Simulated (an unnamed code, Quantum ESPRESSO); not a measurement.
**RbCdF3 (Pm-3m): what goes wrong in a phonon run**

Wanted: the program's answer to mistakes in the inputs for RbCdF3 (Pm-3m).

Calculated with Quantum ESPRESSO 7.5; DFT LDA, scalar-relativistic, plane waves, GBRV ultrasoft pseudopotentials.

## 1. Set-up

It takes space group Pm-3m (No. 221, cubic). The conventional cell has a = 4.336 Å, b = 4.336 Å, c = 4.336 Å, α = 90.00°, β = 90.00°, γ = 90.00°. Rb has 12 F at 3.07 Å nearest. Nearest to Cd lie 6 F at 2.17 Å. Nearest to F lie 2 Cd at 2.17 Å and 4 Rb at 3.07 Å. Farther neighbours and most contacts between anions are not listed.

## 2. Self-consistent run for the response

The response is built on this ground state, so it is converged far tighter than an energy would need. With a gap, occupations are fixed, which also allows the response to an electric field.

scf.in

```
 &control
    calculation='scf',
    prefix='x',
    outdir='./tmp',
    pseudo_dir='./pseudo',
    tprnfor=.true.,
    tstress=.true.,
 /
 &system
    ibrav=0,
    nat=5,
    ntyp=3,
    ecutwfc=45.0,
    ecutrho=270.0,
    occupations='fixed',
    nbnd=23,
 /
 &electrons
    conv_thr=1.0d-12,
    mixing_beta=0.7,
    electron_maxstep=100,
 /
ATOMIC_SPECIES
 Rb     85.4678  Rb.upf
 Cd    112.4140  Cd.upf
 F      18.9984  F.upf
CELL_PARAMETERS angstrom
     4.336381570    0.000000000    0.000000000
     0.000000000    4.336381570    0.000000000
     0.000000000    0.000000000    4.336381570
ATOMIC_POSITIONS crystal
 Rb     0.000000000   0.000000000   0.000000000
 Cd     0.500000000   0.500000000   0.500000000
 F      0.000000000   0.500000000   0.500000000
 F      0.500000000   0.000000000   0.500000000
 F      0.500000000   0.500000000   0.000000000
K_POINTS automatic
 4 4 4 0 0 0
```

On the command line:

```
$ OMP_NUM_THREADS=1 mpirun -n 4 pw.x -nk 4 -in scf.in > scf.out
```

The program printed:

```text
[banners, grids, parts of the stress and lines that vanish by symmetry left out]
Program PWSCF v.7.5
     Message from routine setup:
     using ibrav=0 with symmetry is DISCOURAGED, use correct ibrav instead
[...]
kinetic-energy cutoff     =      45.0000  Ry
     charge density cutoff     =     270.0000  Ry
     scf convergence threshold =      1.0E-12
[...]
Exchange-correlation=  SLA  PZ   NOGX NOGC
                           (   1   1   0   0   0   0   0)
[...]
48 Sym. Ops., with inversion, found
[...]
number of k points=    10
[...]
End of self-consistent calculation
[...]
highest occupied, lowest unoccupied level (ev):     4.2105    7.0684
!    total energy              =    -313.86748567 Ry
[...]
convergence has been achieved in  10 iterations
[...]
atom    1 type  1   force =     0.00000000    0.00000000    0.00000000
     atom    2 type  2   force =     0.00000000    0.00000000    0.00000000
     atom    3 type  3   force =     0.00000000    0.00000000    0.00000000
     atom    4 type  3   force =     0.00000000    0.00000000    0.00000000
     atom    5 type  3   force =     0.00000000    0.00000000    0.00000000
     Total force =     0.000000     Total SCF correction =     0.000000
[...]
total   stress  (Ry/bohr**3)                   (kbar)     P=        0.56
[...]
XML data file, charge density, pseudopotentials, collected wavefunctions

   JOB DONE.
```

Elapsed: 7 s, on 4 MPI ranks of Intel Xeon Platinum 8488C (Sapphire Rapids), shared host; 27 s of CPU time.

This step gave:

- volume per atom: 16.31 Å³
- pressure: 0.05600 GPa
- gap on the k-mesh: 2.858 eV

The cell stands at 0.056 GPa, close enough for phonons.

## 3. Linear response at Γ

At q = 0 one unit cell holds all displacements; symmetry groups them into irreducible representations that are solved one by one. The response to a field gives ε∞ and the Born charges, which polar modes need.

ph.in

```
phonons
 &inputph
    prefix='x',
    outdir='./tmp',
    fildyn='g.dyn',
    tr2_ph=1.0d-18,
    epsil=.true.,
 /
0.000000000 0.000000000 0.000000000
```

On the command line:

```
$ OMP_NUM_THREADS=1 mpirun -n 4 ph.x -nk 4 -in ph.in > ph.out
```

The program printed:

```text
[banners, grids, parts of the stress and lines that vanish by symmetry left out]
[banner, memory and clock lines left out]
Program PHONON v.7.5

     ./tmp/x.save/

     IMPORTANT: XC functional enforced from input :
     Exchange-correlation= PZ
                           (   1   1   0   0   0   0   0)
     Any further DFT definition will be discarded
     Please, verify this is what you really want

     G-vector sticks info

     negative rho (up, down):  8.550E-02 0.000E+00
     Reading collected, re-writing distributed wavefunctions in ./tmp/

     Number and degeneracy of irreps per q-point
       N         xq(1)         xq(2)         xq(3)   N irreps
       1   0.000000000   0.000000000   0.000000000       5
        3   3   3   3   3

     Calculation of q =    0.0000000   0.0000000   0.0000000

     phonons

     bravais-lattice index     =            0
     lattice parameter (alat)  =       8.1946  a.u.
     unit-cell volume          =     550.2741 (a.u.)^3
     number of atoms/cell      =            5
     number of atomic types    =            3
     kinetic-energy cut-off    =      45.0000  Ry
     charge density cut-off    =     270.0000  Ry
     convergence threshold     =      1.0E-18
     beta                      =       0.7000
     number of iterations used =            4
     Exchange-correlation= PZ
                           (   1   1   0   0   0   0   0)

     celldm(1)=    8.19457  celldm(2)=    0.00000  celldm(3)=    0.00000
     celldm(4)=    0.00000  celldm(5)=    0.00000  celldm(6)=    0.00000

     crystal axes: (cart. coord. in units of alat)
               a(1) = (  1.0000  0.0000  0.0000 )
               a(2) = (  0.0000  1.0000  0.0000 )
               a(3) = (  0.0000  0.0000  1.0000 )

     reciprocal axes: (cart. coord. in units 2 pi/alat)
               b(1) = (  1.0000  0.0000  0.0000 )
               b(2) = (  0.0000  1.0000  0.0000 )
               b(3) = (  0.0000  0.0000  1.0000 )

     Atoms inside the unit cell:

     Cartesian axes

     site n.  atom      mass           positions (alat units)
        1  Rb     85.4678   tau(    1) = (    0.00000    0.00000    0.00000  )
        2  Cd    112.4140   tau(    2) = (    0.50000    0.50000    0.50000  )
        3  F      18.9984   tau(    3) = (    0.00000    0.50000    0.50000  )
        4  F      18.9984   tau(    4) = (    0.50000    0.00000    0.50000  )
        5  F      18.9984   tau(    5) = (    0.50000    0.50000    0.00000  )

     Computing dynamical matrix for
                    q = (   0.0000000   0.0000000   0.0000000 )

     49 Sym.Ops. (with q -> -q+G )

     G cutoff =  459.2580  (  41347 G-vectors)     FFT grid: ( 45, 45, 45)
     G cutoff =  306.1720  (  22575 G-vectors)  smooth grid: ( 36, 36, 36)
     number of k points=    10
                       cart. coord. in units 2pi/alat
        k(    1) = (   0.0000000   0.0000000   0.0000000), wk =   0.0312500
        k(    2) = (   0.0000000   0.0000000   0.2500000), wk =   0.1875000
        k(    3) = (   0.0000000   0.0000000  -0.5000000), wk =   0.0937500
        [... further k-points left out ...]

     PseudoPot. # 1 for Rb read from file:
     ./pseudo/Rb.upf
     Pseudo is Ultrasoft + core correction, Zval =  9.0

     PseudoPot. # 2 for Cd read from file:
     ./pseudo/Cd.upf
     Pseudo is Ultrasoft + core correction, Zval = 12.0

     PseudoPot. # 3 for F  read from file:
     ./pseudo/F.upf
     Pseudo is Ultrasoft, Zval =  7.0

     Mode symmetry, O_h (m-3m)  point group:

     Electric field:
     Dielectric constant
     Born effective charges as d Force / d E

     Atomic displacements:
     There are    5 irreducible representations

     Representation     1      3 modes -  To be done

     Representation     2      3 modes -  To be done

     Representation     3      3 modes -  To be done

     Representation     4      3 modes -  To be done

     Representation     5      3 modes -  To be done

     Alpha used in Ewald sum =   2.5000

     negative rho (up, down):  8.550E-02 0.000E+00

     Electric Fields Calculation

      thresh= 1.000E-02 alpha_mix =  0.700 |ddv_scf|^2 =  2.801E-08

      [... iterations left out ...]
      thresh= 2.897E-10 alpha_mix =  0.700 |ddv_scf|^2 =  2.625E-19

     End of electric fields calculation

          Dielectric constant in cartesian axis

          (       2.526126572       0.000000000       0.000000000 )
          (       0.000000000       2.526126572       0.000000000 )
          (       0.000000000       0.000000000       2.526126572 )

          Effective charges (d Force / dE) in cartesian axis without acoustic sum rule applied (asr)

           atom    1  Rb    Mean Z*:        1.24342
      Ex  (        1.24342        0.00000        0.00000 )
      Ey  (        0.00000        1.24342        0.00000 )
      Ez  (        0.00000        0.00000        1.24342 )
           atom    2  Cd    Mean Z*:        2.34356
      Ex  (        2.34356        0.00000        0.00000 )
      Ey  (        0.00000        2.34356        0.00000 )
      Ez  (        0.00000        0.00000        2.34356 )
           atom    3  F     Mean Z*:       -1.19395
      Ex  (       -1.73527        0.00000        0.00000 )
      Ey  (        0.00000       -0.92329        0.00000 )
      Ez  (        0.00000        0.00000       -0.92329 )
           atom    4  F     Mean Z*:       -1.19395
      Ex  (       -0.92329        0.00000        0.00000 )
      Ey  (        0.00000       -1.73527        0.00000 )
      Ez  (        0.00000        0.00000       -0.92329 )
           atom    5  F     Mean Z*:       -1.19395
      Ex  (       -0.92329        0.00000        0.00000 )
      Ey  (        0.00000       -0.92329        0.00000 )
      Ez  (        0.00000        0.00000       -1.73527 )

          Effective charges Sum: Mean:        0.00513
              0.00513        0.00000        0.00000
              0.00000        0.00513        0.00000
              0.00000        0.00000        0.00513

          Effective charges (d Force / dE) in cartesian axis with asr applied:
           atom    1  Rb    Mean Z*:        1.24239
      E*x (        1.24239        0.00000        0.00000 )
      E*y (        0.00000        1.24239        0.00000 )
      E*z (        0.00000        0.00000        1.24239 )
           atom    2  Cd    Mean Z*:        2.34253
      E*x (        2.34253        0.00000        0.00000 )
      E*y (        0.00000        2.34253        0.00000 )
      E*z (        0.00000        0.00000        2.34253 )
           atom    3  F     Mean Z*:       -1.19497
      E*x (       -1.73630        0.00000        0.00000 )
      E*y (        0.00000       -0.92431        0.00000 )
      E*z (        0.00000        0.00000       -0.92431 )
           atom    4  F     Mean Z*:       -1.19497
      E*x (       -0.92431        0.00000        0.00000 )
      E*y (        0.00000       -1.73630        0.00000 )
      E*z (        0.00000        0.00000       -0.92431 )
           atom    5  F     Mean Z*:       -1.19497
      E*x (       -0.92431        0.00000        0.00000 )
      E*y (        0.00000       -0.92431        0.00000 )
      E*z (        0.00000        0.00000       -1.73630 )

     Representation #   1 modes #   1   2   3

     Self-consistent Calculation

      thresh= 1.000E-02 alpha_mix =  0.700 |ddv_scf|^2 =  5.710E-07

      [... iterations left out ...]
      thresh= 5.285E-10 alpha_mix =  0.700 |ddv_scf|^2 =  1.805E-19

     End of self-consistent calculation

     Convergence has been achieved

     Representation #   2 modes #   4   5   6

     Self-consistent Calculation

      thresh= 1.000E-02 alpha_mix =  0.700 |ddv_scf|^2 =  1.169E-06

      [... iterations left out ...]
      thresh= 2.546E-10 alpha_mix =  0.700 |ddv_scf|^2 =  3.459E-19

     End of self-consistent calculation

     Convergence has been achieved

     Representation #   3 modes #   7   8   9

     Self-consistent Calculation

      thresh= 1.000E-02 alpha_mix =  0.700 |ddv_scf|^2 =  2.909E-07

      [... iterations left out ...]
      thresh= 2.645E-10 alpha_mix =  0.700 |ddv_scf|^2 =  1.800E-19

     End of self-consistent calculation

     Convergence has been achieved

     Representation #   4 modes #  10  11  12

     Self-consistent Calculation

      thresh= 1.000E-02 alpha_mix =  0.700 |ddv_scf|^2 =  6.836E-07

      [... iterations left out ...]
      thresh= 4.409E-10 alpha_mix =  0.700 |ddv_scf|^2 =  4.310E-19

     End of self-consistent calculation

     Convergence has been achieved

     Representation #   5 modes #  13  14  15

     Self-consistent Calculation

      thresh= 1.000E-02 alpha_mix =  0.700 |ddv_scf|^2 =  2.927E-07

      [... iterations left out ...]
      thresh= 3.140E-10 alpha_mix =  0.700 |ddv_scf|^2 =  3.005E-19

     End of self-consistent calculation

     Convergence has been achieved

     Number of q in the star =    1
     List of q in the star:
          1   0.000000000   0.000000000   0.000000000

          Dielectric constant in cartesian axis

          (       2.526126572       0.000000000       0.000000000 )
          (       0.000000000       2.526126572       0.000000000 )
          (       0.000000000       0.000000000       2.526126572 )

          Effective charges (d Force / dE) in cartesian axis without acoustic sum rule applied (asr)

           atom    1  Rb    Mean Z*:        1.24342
      Ex  (        1.24342        0.00000        0.00000 )
      Ey  (        0.00000        1.24342        0.00000 )
      Ez  (        0.00000        0.00000        1.24342 )
           atom    2  Cd    Mean Z*:        2.34356
      Ex  (        2.34356        0.00000        0.00000 )
      Ey  (        0.00000        2.34356        0.00000 )
      Ez  (        0.00000        0.00000        2.34356 )
           atom    3  F     Mean Z*:       -1.19395
      Ex  (       -1.73527        0.00000        0.00000 )
      Ey  (        0.00000       -0.92329        0.00000 )
      Ez  (        0.00000        0.00000       -0.92329 )
           atom    4  F     Mean Z*:       -1.19395
      Ex  (       -0.92329        0.00000        0.00000 )
      Ey  (        0.00000       -1.73527        0.00000 )
      Ez  (        0.00000        0.00000       -0.92329 )
           atom    5  F     Mean Z*:       -1.19395
      Ex  (       -0.92329        0.00000        0.00000 )
      Ey  (        0.00000       -0.92329        0.00000 )
      Ez  (        0.00000        0.00000       -1.73527 )

          Effective charges Sum: Mean:        0.00513
              0.00513        0.00000        0.00000
              0.00000        0.00513        0.00000
              0.00000        0.00000        0.00513

          Effective charges (d Force / dE) in cartesian axis with asr applied:
           atom    1  Rb    Mean Z*:        1.24239
      E*x (        1.24239        0.00000        0.00000 )
      E*y (        0.00000        1.24239        0.00000 )
      E*z (        0.00000        0.00000        1.24239 )
           atom    2  Cd    Mean Z*:        2.34253
      E*x (        2.34253        0.00000        0.00000 )
      E*y (        0.00000        2.34253        0.00000 )
      E*z (        0.00000        0.00000        2.34253 )
           atom    3  F     Mean Z*:       -1.19497
      E*x (       -1.73630        0.00000        0.00000 )
      E*y (        0.00000       -0.92431        0.00000 )
      E*z (        0.00000        0.00000       -0.92431 )
           atom    4  F     Mean Z*:       -1.19497
      E*x (       -0.92431        0.00000        0.00000 )
      E*y (        0.00000       -1.73630        0.00000 )
      E*z (        0.00000        0.00000       -0.92431 )
           atom    5  F     Mean Z*:       -1.19497
      E*x (       -0.92431        0.00000        0.00000 )
      E*y (        0.00000       -0.92431        0.00000 )
      E*z (        0.00000        0.00000       -1.73630 )

     Diagonalizing the dynamical matrix

     q = (    0.000000000   0.000000000   0.000000000 )

 **************************************************************************
     freq (    1) =      -0.264217 [THz] =      -8.813343 [cm-1]
     freq (    2) =      -0.264217 [THz] =      -8.813343 [cm-1]
     freq (    3) =      -0.264217 [THz] =      -8.813343 [cm-1]
     freq (    4) =       1.661161 [THz] =      55.410380 [cm-1]
     freq (    5) =       1.661161 [THz] =      55.410380 [cm-1]
     freq (    6) =       1.661161 [THz] =      55.410380 [cm-1]
     freq (    7) =       1.667296 [THz] =      55.615023 [cm-1]
     freq (    8) =       1.667296 [THz] =      55.615023 [cm-1]
     freq (    9) =       1.667296 [THz] =      55.615023 [cm-1]
     freq (   10) =       3.377443 [THz] =     112.659361 [cm-1]
     freq (   11) =       3.377443 [THz] =     112.659361 [cm-1]
     freq (   12) =       3.377443 [THz] =     112.659361 [cm-1]
     freq (   13) =      13.677576 [THz] =     456.234833 [cm-1]
     freq (   14) =      13.677576 [THz] =     456.234833 [cm-1]
     freq (   15) =      13.677576 [THz] =     456.234833 [cm-1]
 **************************************************************************

     Mode symmetry, O_h (m-3m)  point group:

     freq (   1-   3) =         -8.8  [cm-1]   --> T_1u G_15  G_4- I
     freq (   4-   6) =         55.4  [cm-1]   --> T_1u G_15  G_4- I
     freq (   7-   9) =         55.6  [cm-1]   --> T_2u G_25  G_5-
     freq (  10-  12) =        112.7  [cm-1]   --> T_1u G_15  G_4- I
     freq (  13-  15) =        456.2  [cm-1]   --> T_1u G_15  G_4- I
```

Run time: 3 min. Hardware: 4 MPI ranks.

Read from the output:

- miss of the charge sum rule: 0.005130 e
- largest acoustic frequency at the zone centre before the sum rule: -8.81 cm⁻¹
- highest optical zone-centre mode (no LO-TO term): 456.2 cm⁻¹
- lowest optical zone-centre mode: 55.41 cm⁻¹
- mean high-frequency dielectric constant: 2.526
- largest Born charge in size (third of the trace): 2.344 e

(Continued in part 2 of 2.)

[Host names and launcher messages were left out of these logs when they were recorded.]

[Logs are printed without paths, hosts, clocks, repeated set-up lines and the standing remarks that a program may print on its own settings, such as how far it seeks lower states.]

[Hosts, paths, dates, database ids (printed as entryN), source tags and the programs' standing remarks are cut or masked in the printed files.]
